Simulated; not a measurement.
# CuO (Tenorite): parallel and opposed starts, part 3 of 3

Aim: find out whether CuO (Tenorite) carries moments, and which collinear order costs least.

Plane-wave spin-polarised DFT; first run at PBEsol with U = 6 eV on Cu d; each input names its own settings.

So far, largest site moment (μB): step 2 (run 1 (ferro ++)) 0.628; step 6 (run 5 (antiferro q=(1/2,1/2,0) +−+−)) 0.562; step 7 (run 6 (antiferro q=(0,0,1/2) +−+−)) 0.582; step 8 (order 7, typed as antiferro +−) 0.556; step 9 (run 8 (antiferro q=(1/2,1/2,1/2) +−+−)) 0.575.

## (10) Order 9, typed as antiferro q=(0,1/2,0) +−+−

Level of this step: PBEsol with U = 6 eV on Cu d; plane-wave spin-polarised DFT, collinear, default PAW files, self-consistent single point.

The same order again, its shells started from the orbital state of the lowest run.

Input file input.yaml:

```yaml
crystal:
  lattice:
    - [2.34185, -1.7113, 0.0]
    - [4.6837, 3.4226, 0.0]
    - [-0.8500274268, 0.0, 5.0578693947]
  atoms:
    - { symbol: Cu, position: [0.0, 0.25, 0.0], spin: 1.0 }
    - { symbol: Cu, position: [0.0, 0.75, 0.0], spin: -1.0 }
    - { symbol: Cu, position: [0.5, 0.0, 0.5], spin: 1.0 }
    - { symbol: Cu, position: [0.5, 0.5, 0.5], spin: -1.0 }
    - { symbol: O, position: [0.5816, 0.2092, 0.25] }
    - { symbol: O, position: [0.5816, 0.7092, 0.25] }
    - { symbol: O, position: [0.4184, 0.2908, 0.75] }
    - { symbol: O, position: [0.4184, 0.7908, 0.75] }
magnetization:
  spin_polarized: true
kpoints:
  mp_grid: { grid: [12, 6, 6] }
hamiltonian:
  xc: pbesol
  hubbard:
    occupation_matrices:
      a0_more:
        matrix:
          - [0.9962, -0.0008, -0.0015, -0.0018, 0.0038]
          - [-0.0008, 0.9897, 0.0062, -0.0026, 0.0031]
          - [-0.0015, 0.0062, 0.9896, 0.001, 0.004]
          - [-0.0018, -0.0026, 0.001, 0.9955, 0.0028]
          - [0.0038, 0.0031, 0.004, 0.0028, 0.9866]
      a0_less:
        matrix:
          - [0.9957, 0.0031, -0.0046, 0.0012, 0.0049]
          - [0.0031, 0.6729, 0.2371, -0.1075, -0.0333]
          - [-0.0046, 0.2371, 0.8216, 0.0774, 0.0305]
          - [0.0012, -0.1075, 0.0774, 0.9609, -0.0093]
          - [0.0049, -0.0333, 0.0305, -0.0093, 0.9817]
      a1_more:
        matrix:
          - [0.9962, -0.0008, 0.0015, -0.0018, -0.0038]
          - [-0.0008, 0.9897, -0.0062, -0.0026, -0.0031]
          - [0.0015, -0.0062, 0.9896, -0.001, 0.004]
          - [-0.0018, -0.0026, -0.001, 0.9955, -0.0028]
          - [-0.0038, -0.0031, 0.004, -0.0028, 0.9866]
      a1_less:
        matrix:
          - [0.9957, 0.0031, 0.0046, 0.0012, -0.0049]
          - [0.0031, 0.6729, -0.2371, -0.1075, 0.0333]
          - [0.0046, -0.2371, 0.8216, -0.0774, 0.0305]
          - [0.0012, -0.1075, -0.0774, 0.9609, 0.0093]
          - [-0.0049, 0.0333, 0.0305, 0.0093, 0.9817]
    sites:
      - { site: 0, l: d, u_eff: 6.0, starting_ns: [{ spin: up, occupation_matrix: a0_more }, { spin: down, occupation_matrix: a0_less }] }
      - { site: 1, l: d, u_eff: 6.0, starting_ns: [{ spin: up, occupation_matrix: a0_less }, { spin: down, occupation_matrix: a0_more }] }
      - { site: 2, l: d, u_eff: 6.0, starting_ns: [{ spin: up, occupation_matrix: a1_more }, { spin: down, occupation_matrix: a1_less }] }
      - { site: 3, l: d, u_eff: 6.0, starting_ns: [{ spin: up, occupation_matrix: a1_less }, { spin: down, occupation_matrix: a1_more }] }
scf:
  occupations: { method: fermi_dirac, width: 0.05 }
  lower_state_search: "off"
checkpoint:
  write: ground.run
  compress: false
  write_wavefunctions: false
  write_every: 100000
```

On the command line:

```sh
$ dft run input.yaml --threads 4 --pin off --max-ram 8192MiB --backend cpu --events-out ev --progress --plain --runs-dir out
```

Numbers of over 12 decimals in the logs are rounded to 6 here.

Log:

```text
[...]
Crystal: 8 atoms, lattice volume = 81.080 Å³
Basis set: ecut = 420 eV, 1581 PW (Γ)
Bands: 63, of which v1, the nominal top of the filled ones, is band 50 counted from 1 (49 counted from 0)
Symmetry: 1 space group operations
[...]
k-points: 220 of 432 (time reversal used)
[...]
Starting moments: Σ|m| = 4 μB on 4 of 8 sites
[...]
Free energy (F): -28588.280462 eV
[...]
Internal energy: -28588.280287 eV  (E = F + TS)
E sigma→0 (E₀):  -28588.280375 eV
Entropy (-TS):   -0.000175 eV (-0.022 meV/atom)
Fermi energy:    11.634959 eV
[...]
--- Specified on-site occupations, and those of the state reported ---
  electrons in the specified blocks: 37.5616 specified, 37.5335 found
[...]
Occupation matrices written to <dir>
[key lines of the parts left out:]
SCF converged after 21 iterations
Magnetization: 0.0000 μB (50.0000 up, 50.0000 down)
```

Run time: 1.9 min. Hardware: 4 threads of Arm Neoverse N1, shared host; peak memory 1.6 GiB; 7.5 min of CPU time.

The run ends antiferromagnetic, with moments up to 0.583 μB, 21.5 meV an atom below the first run in free energy.

It ends on the same state as the earlier run of this order.

## (11) Run 10 (ferro ++)

An open shell under U can end in several orbital states, so this order is run again from the occupation matrices of the lowest run so far.

input.yaml: that of step 10 with these lines changed.

```diff
@@ -3,13 +3,9 @@
     - [2.34185, -1.7113, 0.0]
-    - [4.6837, 3.4226, 0.0]
+    - [2.34185, 1.7113, 0.0]
     - [-0.8500274268, 0.0, 5.0578693947]
   atoms:
-    - { symbol: Cu, position: [0.0, 0.25, 0.0], spin: 1.0 }
-    - { symbol: Cu, position: [0.0, 0.75, 0.0], spin: -1.0 }
+    - { symbol: Cu, position: [0.0, 0.5, 0.0], spin: 1.0 }
     - { symbol: Cu, position: [0.5, 0.0, 0.5], spin: 1.0 }
-    - { symbol: Cu, position: [0.5, 0.5, 0.5], spin: -1.0 }
-    - { symbol: O, position: [0.5816, 0.2092, 0.25] }
-    - { symbol: O, position: [0.5816, 0.7092, 0.25] }
-    - { symbol: O, position: [0.4184, 0.2908, 0.75] }
-    - { symbol: O, position: [0.4184, 0.7908, 0.75] }
+    - { symbol: O, position: [0.5816, 0.4184, 0.25] }
+    - { symbol: O, position: [0.4184, 0.5816, 0.75] }
 magnetization:
@@ -17,3 +13,3 @@
 kpoints:
-  mp_grid: { grid: [12, 6, 6] }
+  mp_grid: { grid: [12, 12, 6] }
 hamiltonian:
@@ -52,5 +48,3 @@
       - { site: 0, l: d, u_eff: 6.0, starting_ns: [{ spin: up, occupation_matrix: a0_more }, { spin: down, occupation_matrix: a0_less }] }
-      - { site: 1, l: d, u_eff: 6.0, starting_ns: [{ spin: up, occupation_matrix: a0_less }, { spin: down, occupation_matrix: a0_more }] }
-      - { site: 2, l: d, u_eff: 6.0, starting_ns: [{ spin: up, occupation_matrix: a1_more }, { spin: down, occupation_matrix: a1_less }] }
-      - { site: 3, l: d, u_eff: 6.0, starting_ns: [{ spin: up, occupation_matrix: a1_less }, { spin: down, occupation_matrix: a1_more }] }
+      - { site: 1, l: d, u_eff: 6.0, starting_ns: [{ spin: up, occupation_matrix: a1_more }, { spin: down, occupation_matrix: a1_less }] }
 scf:
```

Log:

```text
[...]
Crystal: 4 atoms, lattice volume = 40.540 Å³
Basis set: ecut = 420 eV, 787 PW (Γ)
Bands: 32, of which v1, the nominal top of the filled ones, is band 25 counted from 1 (24 counted from 0)
Symmetry: 4 space group operations
[...]
k-points: 242 of 864
[...]
Starting moments: Σ|m| = 2 μB on 2 of 4 sites
[...]
Free energy (F): -14294.054363 eV
[...]
Internal energy: -14294.051410 eV  (E = F + TS)
E sigma→0 (E₀):  -14294.052886 eV
Entropy (-TS):   -0.002953 eV (-0.738 meV/atom)
Fermi energy:    11.619382 eV
[...]
--- Specified on-site occupations, and those of the state reported ---
  electrons in the specified blocks: 18.7808 specified, 18.7324 found
[...]
Occupation matrices written to <dir>
[key lines of the parts left out:]
SCF converged after 22 iterations
Magnetization: 1.9728 μB (25.9864 up, 24.0136 down)
```

Elapsed: 30 s, on 4 threads; peak memory 0.74 GiB; 1.9 min of CPU time.

The run ends ferromagnetic, with moments up to 0.628 μB.

It ends on the same state as the earlier run of this order.

## (12) Energies of the orders

Lowest of the starts tried; no proof of the ground state. Ranking, by row:

```
                   typed order        final state  order kept  energy over the lowest (meV an atom)  energy (meV a magnetic atom)  largest moment (μB)  net moment (μB a cell)  atoms
  antiferro q=(1/2,1/2,0) +-+-  antiferromagnetic         yes                                     0                             0                0.562                       0      8
                  antiferro +-  antiferromagnetic         yes                                 4.567                         9.133                0.556                       0      4
antiferro q=(1/2,1/2,1/2) +-+-  antiferromagnetic         yes                                    13                            26                0.575                       0      8
    antiferro q=(0,0,1/2) +-+-  antiferromagnetic         yes                                 14.52                         29.05                0.582                       0      8
    antiferro q=(0,1/2,0) +-+-  antiferromagnetic         yes                                 16.79                         33.58                0.583                       0      8
                      ferro ++      ferromagnetic         yes                                 38.26                         76.51                0.628                   1.973      4
```

## (13) What came out

| Quantity | Value |
| --- | --- |
| lowest state found | antiferromagnetic (typed antiferro q=(1/2,1/2,0) +−+−) |
| largest site moment in that state | 0.562 μB |
| net moment a cell in that state | 0 μB |
| next state | antiferromagnetic, 9.13 meV a magnetic atom higher |

In words: Of the runs that finished, the antiferromagnetic state from the start «antiferro q=(1/2,1/2,0) +−+−» lies lowest, with moments up to 0.562 μB, 9.1 meV a magnetic atom below the next, another antiferromagnetic state. The moment on Cu2 and its copies runs from 0.56 to 0.628 μB over the orders, a modest change.

Caveats: The k meshes of the cells are not all equivalent, which blurs small differences. Only free energies at a smearing of 0.05 eV are compared; with states at the Fermi level the differences shift at zero width. Only 6 distinct end states were reached, which is no proof of the ground state: further patterns and wavevectors are not in the ranking. The cell is a database entry; whether it is the phase that this substance takes at low temperature was not checked, so the results belong to this structure alone. The program's own search for lower states was off in the run that this rests on.

[Logs and program files are shortened in this print: banners, set-up blocks, solver, clock and traceback lines can be left out without a mark of their own.]

[Logs are printed without paths, hosts, clocks, repeated set-up lines and the standing remarks that a program may print on its own settings, such as how far it seeks lower states.]

[Hosts, paths, dates, database ids (printed as entryN), source tags and the programs' standing remarks are cut or masked in the printed files.]

[Where a cell is said to come from a database of computed structures, the database is the Materials Project.]
